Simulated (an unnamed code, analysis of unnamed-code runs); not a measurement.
# MgH2 (P4_2/mnm): V_H, q = 0, part 2 of 2

How does the lattice of MgH2 (P4_2/mnm) respond to V_H at charge 0, and which states lie at the filling edge? The model is a cell of 96 host atoms with 1 H taken out.

unnamed code; plane-wave PAW DFT, PBEsol; relaxation and single points of a defect supercell.

So far: The structure; Relaxing the atoms, PBEsol.

## 3. Levels and charges at this geometry

Level of this step: plane-wave PAW DFT, PBEsol; single point of a neutral defect supercell on the structure relaxed with PBEsol (unnamed code).

This run also reports how far each state near the gap is spread, and the spin density at the nuclei.

q0_M1.point/input.yaml

```yaml
crystal:
  checkpoint: "../q0_M1.relax_smeared.run"
  host: checkpoint
basis:
  ecutwfc: 420
  xc_grid: 2
hamiltonian:
  xc: pbesol
kpoints:
  mp_grid: { grid: [1, 1, 1] }
magnetization:
  spin_polarized: true
  initial_magnetization: 1
  spin_locking: { lock_magnetization: hard }
scf:
  occupations: { method: fermi_dirac, width: 0.01 }
  max_iter: 60
output:
  forces: true
  eigenvalues: true
  charged_corrections:
    epsilon: [4.16, 4.16, 4.21]
    static_epsilon: [11.89, 11.89, 8.5]
    defect_position: [0.472772, 0.277228, 0.625]
  eigenstates: { localisation: true }
  populations: true
  efg: {}
  band_densities: [{ bands: [v1, v1] }, { bands: [c1, c1] }]
  write_density: true
  write_potential: true
  volumetric_format: npy
checkpoint:
  read: "../q0_M1.relax_smeared.run"
  write: "../q0_M1.point.run"
  compress: false
  write_wavefunctions: false
  write_every: 100000
```

On the command line:

```
dft run input.yaml --threads 4 --pin off --max-ram 7536MiB --backend cpu --events-out ev --progress --plain --runs-dir out
```

Numbers of over 12 decimals in the logs are rounded to 6 here.

The log of the run:

```text
[...]
crystal.checkpoint: the structure is that of <dir>, a `relax` run, at its step 5: its result, under pbesol at a charge of 0 e; 95 atoms read, 0 with a starting moment; crystal.structure_sha256 for this input is
[...]
Crystal: 95 atoms, lattice volume = 964.652 Å³
Basis set: ecut = 420 eV, 18765 PW (Γ), exchange–correlation on 150×150×180 points (8 copies of the dense FFT grid, shifted against one another)
Bands: 287, of which v1, the nominal top of the filled ones, is band 192 counted from 1 (191 counted from 0)
Symmetry: 1 space group operations
[...]
k-points: 1
[...]
Starting moments: Σ|m| = 1 μB on 95 of 95 sites; this step starts from the density that it was given
[...]
SCF iter   1: F=—  HF=-62187.735184 eV  |F-HF|=—  |Δ(HF+E_count)|=         —  Δρ=3.41e-7 (↑3.41e-7 ↓3.37e-7)  dr2=4.08e-9  dr2_m=2.94e-11  M=1.000 μB ∫|m|=1.055 μB  β_m=0.30  ethr=3.37e-12  ⟨swp⟩=5.0  Hψ=1358  notcnv=0
[...]
SCF iter   2: F=-62187.735184 eV  HF=-62187.735184 eV  |F-HF|=1.44e-9  |Δ(HF+E_count)|=   1.00e-9  Δρ=2.54e-7 (↑2.54e-7 ↓2.52e-7)  dr2=2.40e-9  dr2_m=1.69e-11  M=1.000 μB ∫|m|=1.055 μB  ethr=1.06e-12  ⟨swp⟩=5.0  Hψ=1858  notcnv=0
SCF 1 converged in 2 iterations: F = -62187.735184 eV  dr2 = 2.40e-9
[...]
SCF converged after 2 iterations
Magnetization: 1.0000 μB (192.0000 up, 191.0000 down)
Absolute magnetization: 1.0542 μB (∫|ρ↑−ρ↓|, with the PAW one-centre terms)
[...]
Per-site moments (μB) at R_I (Å): [(0.000914727, 0.795413), (0.000355017, 0.792783), (0.000105679, 0.796102), [... 92 left out ...]
Free energy (F): -62187.735184 eV
[...]
Internal energy: -62187.735184 eV  (E = F + TS)
E sigma→0 (E₀):  -62187.735184 eV
Fermi energy:    4.677699 (↑ 4.889337, ↓ 3.553547) eV
[...]
--- Forces (eV/Å), atoms counted from 1 ---
  atom   1  Mg     0.00024020     0.00032820    -0.00037919
  atom   2  Mg    -0.00029186    -0.00076842    -0.00002954
  [... 13 atoms left out ...]
  atom  16  Mg     0.00017892     0.00039635    -0.00109777
  [... 1 atom left out ...]
  atom  18  H      0.00029576     0.00053851     0.00022242
  [... 4 atoms left out ...]
  atom  23  H     -0.00031046     0.00126278     0.00011270
  [... 33 atoms left out ...]
  atom  57  H      0.00011054    -0.00046242     0.00008523
  [... 2 atoms left out ...]
  atom  60  Mg     0.00007002    -0.00024763     0.00021206
  [... 3 atoms left out ...]
  atom  64  H      0.00002449    -0.00020158     0.00051788
  atom  65  H      0.00018469    -0.00004107     0.00010489
  [... 2 atoms left out ...]
  atom  68  H     -0.00010901    -0.00001095     0.00019320
  [... 7 atoms left out ...]
  atom  76  H      0.00028313    -0.00018829    -0.00019891
  [... 9 atoms left out ...]
  atom  86  Mg    -0.00021447     0.00025104     0.00109383
  [... 9 atoms left out ...]
  max |Σ_I F_I| component: 2.94e-5 eV/Å
--- PAW observables at the nuclei: V_zz in 10²¹ V/m², potentials from the cell's mean, atoms counted from 1 ---
  [... 30 lines on atoms farther from the defect left out ...]
  atom  16  Mg V_zz =    +0.893628   η = 0.2302   by run symmetry: allowed
            electrostatic potential = -1097.009352 V   contact ρ = 7763.268425 e/Å³   contact ρ_s (e/Å³): all electrons +0.811174, valence +0.805961
  [... 2 lines on atoms farther from the defect left out ...]
  atom  18  H  V_zz =    -0.542993   η = 0.6037   by run symmetry: allowed
[...]
atom  23  H  V_zz =    -0.519320   η = 0.3528   by run symmetry: allowed
[...]
atom  57  H  V_zz =    -0.549834   η = 0.6012   by run symmetry: allowed
[...]
atom  60  Mg V_zz =    -0.847813   η = 0.5072   by run symmetry: allowed
[...]
atom  64  H  V_zz =    -0.549796   η = 0.6009   by run symmetry: allowed
[...]
atom  65  H  V_zz =    -0.549861   η = 0.6002   by run symmetry: allowed
[...]
atom  68  H  V_zz =    -0.549748   η = 0.6010   by run symmetry: allowed
[...]
atom  76  H  V_zz =    -0.543026   η = 0.6040   by run symmetry: allowed
[...]
atom  86  Mg V_zz =    +0.894935   η = 0.2279   by run symmetry: allowed
[...]
--- Band table (eV) ---
[...]
--- Löwdin populations: 95 sites ---
  site symbol       q [e]    m [muB]
     0     Mg      8.5707     0.0049
     1     Mg      8.5668     0.0003
  [... 13 atoms left out ...]
    15     Mg      8.6848     0.1327
  [... 1 atom left out ...]
    17      H      1.6699     0.0110
  [... 4 atoms left out ...]
    22      H      1.6650     0.0313
  [... 33 atoms left out ...]
    56      H      1.6707     0.0110
  [... 2 atoms left out ...]
    59     Mg      8.6946     0.1568
  [... 3 atoms left out ...]
    63      H      1.6707     0.0110
    64      H      1.6707     0.0110
  [... 2 atoms left out ...]
    67      H      1.6707     0.0110
  [... 7 atoms left out ...]
    75      H      1.6699     0.0110
  [... 9 atoms left out ...]
    85     Mg      8.6847     0.1326
  [... 9 atoms left out ...]
  spilling = 0.007757 (of n_electrons = 383.000000)
--- Band densities, each state counted as filled ---
  window                                       electrons  max residual (eV)  cut levels
  bands: [v1, v1]                    1.000000 + 1.000000             3.5e-5           0
  bands: [c1, c1]                    1.000000 + 1.000000             4.2e-6           0
```

It took 18 s on 4 threads of Intel Xeon Platinum 8259CL at 2.50GHz (Skylake/Cascade Lake), shared host; peak memory 1.9 GiB.

From eigenstates.tsv, first k-point; energies on the run's zero. The participation number counts the atoms that a state is spread over, of 95; bands count from 0.

| spin | band | energy (eV) | occupation | participation | largest share on | share |
| --- | --- | --- | --- | --- | --- | --- |
| down | 185 | 1.653 | 1.00 | 34.0 | H35 | 0.04 |
| down | 186 | 1.655 | 1.00 | 33.7 | H30 | 0.04 |
| down | 187 | 1.657 | 1.00 | 26.3 | H70 | 0.06 |
| down | 188 | 1.658 | 1.00 | 30.4 | H47 | 0.07 |
| down | 189 | 1.856 | 1.00 | 37.2 | H95 | 0.06 |
| down | 190 | 1.891 | 1.00 | 39.3 | H65 | 0.03 |
| down | 191 | 5.216 | 0.00 | 17.5 | Mg16 | 0.12 |
| down | 192 | 5.673 | 0.00 | 74.8 | Mg4 | 0.02 |
| down | 193 | 5.687 | 0.00 | 71.8 | Mg60 | 0.04 |
| down | 194 | 5.876 | 0.00 | 86.2 | H12 | 0.01 |
| down | 195 | 5.880 | 0.00 | 84.5 | H91 | 0.02 |
| up | 186 | 1.644 | 1.00 | 33.8 | H47 | 0.04 |
| up | 187 | 1.651 | 1.00 | 26.3 | H70 | 0.05 |
| up | 188 | 1.653 | 1.00 | 26.7 | H35 | 0.06 |
| up | 189 | 1.847 | 1.00 | 36.7 | H95 | 0.07 |
| up | 190 | 1.880 | 1.00 | 39.3 | H32 | 0.03 |
| up | 191 | 4.139 | 1.00 | 12.4 | Mg60 | 0.16 |
| up | 192 | 5.644 | 0.00 | 75.0 | Mg16 | 0.02 |
| up | 193 | 5.650 | 0.00 | 74.6 | Mg60 | 0.03 |
| up | 194 | 5.844 | 0.00 | 86.3 | H18 | 0.01 |
| up | 195 | 5.845 | 0.00 | 86.3 | H23 | 0.01 |
| up | 196 | 6.381 | 0.00 | 78.8 | H18 | 0.02 |

Under PBEsol at the zone centre alone, the highest filled state is spin up, spread over 12 of 95 atoms, and the lowest empty one, 1.08 eV above it, is spin down, spread over 17 of 95 atoms.

Löwdin populations of the atoms near the centre, and their excess over far atoms of the same element, which can also hold differences between inequivalent host sites (the log counts sites from 0):

| atom | distance from the centre (Å) | electrons | excess |
| --- | --- | --- | --- |
| Mg60 | 1.90 | 8.695 | 0.127 |
| Mg86 | 1.96 | 8.685 | 0.117 |
| Mg16 | 1.96 | 8.685 | 0.117 |
| H23 | 2.45 | 1.665 | -0.009 |
| H57 | 2.72 | 1.671 | -0.004 |
| H68 | 2.72 | 1.671 | -0.004 |
| H65 | 2.72 | 1.671 | -0.004 |
| H64 | 2.72 | 1.671 | -0.004 |

The atoms' spheres hold 0.18 of the 1 μB, none over 0.02 μB.

Contact couplings A = (2/3) μ0 ge μB gN μN ρs / (2S h), for each element's most abundant magnetic isotope:

| atom | isotope | distance from the centre (Å) | contact spin density (e/Å³) | A (MHz) |
| --- | --- | --- | --- | --- |
| Mg60 | 25Mg | 1.90 | 0.860 | -34.9 |
| Mg16 | 25Mg | 1.96 | 0.811 | -32.9 |
| Mg86 | 25Mg | 1.96 | 0.810 | -32.9 |
| H12 | 1H | 6.80 | 0.0327 | 21.6 |
| H23 | 1H | 2.45 | 0.0325 | 21.5 |
| H68 | 1H | 2.72 | 0.0208 | 13.8 |
| H57 | 1H | 2.72 | 0.0208 | 13.7 |
| H65 | 1H | 2.72 | 0.0207 | 13.7 |
| H64 | 1H | 2.72 | 0.0207 | 13.7 |
| H21 | 1H | 2.73 | 0.0197 | 13.0 |

Spin density in the ab plane at fractional z = 0.625, through the centre, with atoms of Mg and H within 0.45 Å of it.

Ten even steps from '_' (-0.003 e/Å³) to '@' (0.079 e/Å³), each cell a mean:
```
______________________________....__________________________
____________________________________________________________
____________________________________________________________
____________________________________________________________
____________________________________________________________
____________________________________________________________
____________________________________________________________
____________________________________________________________
____________________________________________________________
____________________________________________________________
__________........____________....__________________________
__________....::::______________..__________________________
____________..::::__________________________________________
______________________..::::....____________________________
____________________..--==++==--::..________________________
__________________..--++##%%##**==::..______________________
__________________..--**%%@@@@%%**--..______________________
____________..______::++##@@@@@@##++::..______..____________
__________......____..--==**%%%%##++--..______..____________
______________________..::--++**++--..______________________
__________________________..::::::..__..____________________
______________________________________..____________________
____________________________________________________________
______________________________..____________________________
```
Columns run along a (10.8 Å), rows up along b (10.8 Å). Atoms in or near the plane, at fractional coordinates: Mg at (0.12, 0.12), H at (0.25, 0.25), H at (0.00, 0.00), H at (0.28, 0.47), Mg at (0.12, 0.63), H at (0.25, 0.75), H at (0.47, 0.78), H at (0.00, 0.50), H at (0.28, 0.97), Mg at (0.62, 0.13), H at (0.75, 0.25), H at (0.97, 0.28), H at (0.50, 0.00), H at (0.78, 0.47) and more.

Valence density in the ab plane at fractional z = 0.625, through the centre, with atoms of Mg and H within 0.45 Å of it. It is the smooth field of the valence electrons, not physical close to the nuclei.

Ten steps, logarithmic in the rise over the least value, from '0' (0 e/Å³) to '9' (21 e/Å³), each cell a mean:
```
221000134310001221000134310001
000000012211000000000012210000
000000001110000000000001110000
000000000000111000000000000111
210001111000133210001111000133
310001232100124310001232100134
211001232100012211001232100012
014651111000000014651111000000
016995100000000016995100000000
114896100000000114896100000001
221232111000012221232111000012
331000122200012331000123200012
221000134310001221000134310001
000000012211000000000012211000
000000001110000000000001110000
000000000000000000000000000111
210000111000000000001111000133
310001232100000000001232100124
211001232100000000001232100012
014641121100000014651111000000
016995100000000017995100000000
114896100000001114885100000001
221232111000012221232111000012
331000123200012331000123200012
```
Columns run along a (10.8 Å), rows up along b (10.8 Å). Atoms in or near the plane, at fractional coordinates: Mg at (0.12, 0.12), H at (0.25, 0.25), H at (0.00, 0.00), H at (0.28, 0.47), Mg at (0.12, 0.63), H at (0.25, 0.75), H at (0.47, 0.78), H at (0.00, 0.50), H at (0.28, 0.97), Mg at (0.62, 0.13), H at (0.75, 0.25), H at (0.97, 0.28), H at (0.50, 0.00), H at (0.78, 0.47) and more.

Electrostatic potential energy in the ab plane at fractional z = 0.625, through the centre, with atoms of Mg and H within 0.45 Å of it. With pseudopotentials it is smooth inside the atoms' cores, unlike the true potential.

Ten even steps from '_' (-49 eV) to '@' (8 eV), each cell a mean:
```
%%%%@@@@@@@@@@**..++@@@@@@%%@@%%@@@@@@@@@@@@**..++@@@@%%%%@@
@@@@@@@@@@@@@@@@##%%@@@@%%%%@@@@@@@@@@@@@@@@@@%%%%@@@@%%%%@@
@@@@@@@@@@@@@@@@@@@@@@@@@@@@@@@@@@@@@@@@@@@@@@@@@@@@@@@@@@@@
@@@@@@@@@@@@@@@@@@%%@@@@@@@@@@@@@@@@@@@@@@@@@@@@%%@@@@@@@@@@
%%@@@@@@@@@@@@@@@@%%%%@@@@**==%%@@@@@@@@@@@@@@@@%%%%@@@@**==
**@@@@@@@@@@##**%%@@@@@@@@##::**@@@@@@@@@@##**%%@@@@@@@@##::
%%%%%%%%%%@@##++%%@@@@@@@@@@%%%%%%%%%%%%@@##++%%@@@@@@@@@@%%
@@##==::==##%%@@@@@@@@@@@@@@@@@@##==::==##%%@@@@@@@@@@@@@@@@
@@##::____--##@@@@@@@@@@@@@@@@@@##::____--##@@@@@@@@@@@@@@@@
@@%%++..__::##@@@@@@@@@@@@@@@@@@%%++..__::##@@@@@@@@@@@@@@@@
##%%%%##++**%%@@@@@@@@@@@@@@@@%%%%%%##++**%%@@@@@@@@@@@@@@@@
==**@@@@%%%%@@%%##@@@@@@@@@@%%==**@@@@%%%%@@%%**@@@@@@@@@@%%
%%%%@@@@@@@@@@##..++@@@@@@@@@@%%%%@@@@@@@@@@**..++@@@@@@%%@@
@@@@@@@@@@@@@@@@####@@@@%%%%@@@@@@@@@@@@@@@@@@%%%%@@@@%%%%@@
@@@@@@@@@@@@@@@@@@@@@@@@@@@@@@@@@@@@@@@@@@@@@@@@@@@@@@@@@@@@
@@@@@@@@@@@@@@@@@@%%@@@@@@@@@@@@@@@@@@@@@@@@@@@@%%@@@@@@@@@@
%%@@@@@@@@@@@@@@@@%%%%@@@@@@@@@@@@@@@@@@@@@@@@@@%%%%@@@@**==
**@@@@@@@@@@##**%%@@@@@@@@@@@@@@@@@@@@@@@@##**%%@@@@@@@@##::
%%%%%%%%%%@@##++##@@@@@@@@@@@@@@%%%%%%%%@@##++%%@@@@@@@@@@%%
@@##==::==##%%@@@@@@@@@@@@@@@@@@##==::==##%%@@@@@@@@@@@@@@@@
@@##::____--##@@@@@@@@@@@@@@@@@@##::____--##@@@@@@@@@@@@@@@@
@@%%++..__::##@@@@@@@@@@@@@@@@@@%%++..__::##@@@@@@@@@@@@@@@@
##%%%%##++**%%@@@@@@@@@@@@@@%%##%%%%##****%%@@@@@@@@@@@@@@@@
==**@@@@%%%%@@%%##@@@@@@@@@@%%==##@@@@@@@@@@##**@@@@@@@@@@%%
```
Columns run along a (10.8 Å; values clipped at the 3rd and 97th percentile), rows up along b (10.8 Å). Atoms in or near the plane, at fractional coordinates: Mg at (0.12, 0.12), H at (0.25, 0.25), H at (0.00, 0.00), H at (0.28, 0.47), Mg at (0.12, 0.63), H at (0.25, 0.75), H at (0.47, 0.78), H at (0.00, 0.50), H at (0.28, 0.97), Mg at (0.62, 0.13), H at (0.75, 0.25), H at (0.97, 0.28), H at (0.50, 0.00), H at (0.78, 0.47) and more.

From the caveats of place-levels on the PBEsol run of this state at the zone centre alone, each cut to its opening words:

- charge 0 (1 μB): its only k-point is the zone centre, where a defect's energies can be off by tenths of an eV or more
- charge 0 (1 μB): flagged: stability check not made

## 4. Results

```json
{"charge": "0", "total moment": "1.00 μB, locked in the input", "energy gained in the first finished relaxation of this state as set up": "0.59 eV, from the randomly displaced start", "largest displacement from the ideal sites": "0.03 Å", "atoms nearest to the centre": "Mg 1.90, Mg 1.96, Mg 1.96, H 2.45, H 2.72, H 2.72, H 2.72, H 2.72, H 2.73, H 2.73, H 2.73, H 2.73 Å", "highest filled state at the first k-point": "spin up, spread over 12 of 95 atoms", "lowest empty state at the first k-point": "1.08 eV above it, spin down, spread over 17 of 95 atoms", "largest contact hyperfine coupling": "-35 MHz (25Mg, Mg60)"}
```

What this shows: At charge 0 the cell relaxes by 0.59 eV from its start (a figure that depends in part on that start) in its first finished relaxation; after the last one (PBEsol) atoms stand up to 0.03 Å from the ideal sites; at the first k-point the highest filled state is spread over 12 of 95 atoms and the lowest empty one lies 1.08 eV above it. place-levels (PBEsol) holds charge 0 at 1 μB. The energy fell by 0.593 eV from the randomly displaced start; against the sites as typed, H23 ends farthest off, by 0.03 Å, once the mean shift is taken out. Limits: sampling at the zone centre alone can move energies of charged and open-shell states by tenths of an eV or more in cells of this size; PBEsol makes the gap too small and tends to spread out bound carriers.

[Logs are printed without paths, hosts, clocks, repeated set-up lines and the standing remarks that a program may print on its own settings, such as how far it seeks lower states.]

[Hosts, paths, dates, database ids (printed as entryN), source tags and the programs' standing remarks are cut or masked in the printed files.]

[A defect's name tells the site on which it was built; relaxed atoms can leave that site.]

[For some hosts the program warned that the k-mesh of the response run may be too coarse for force constants and the static dielectric constant; such warnings are not shown here.]
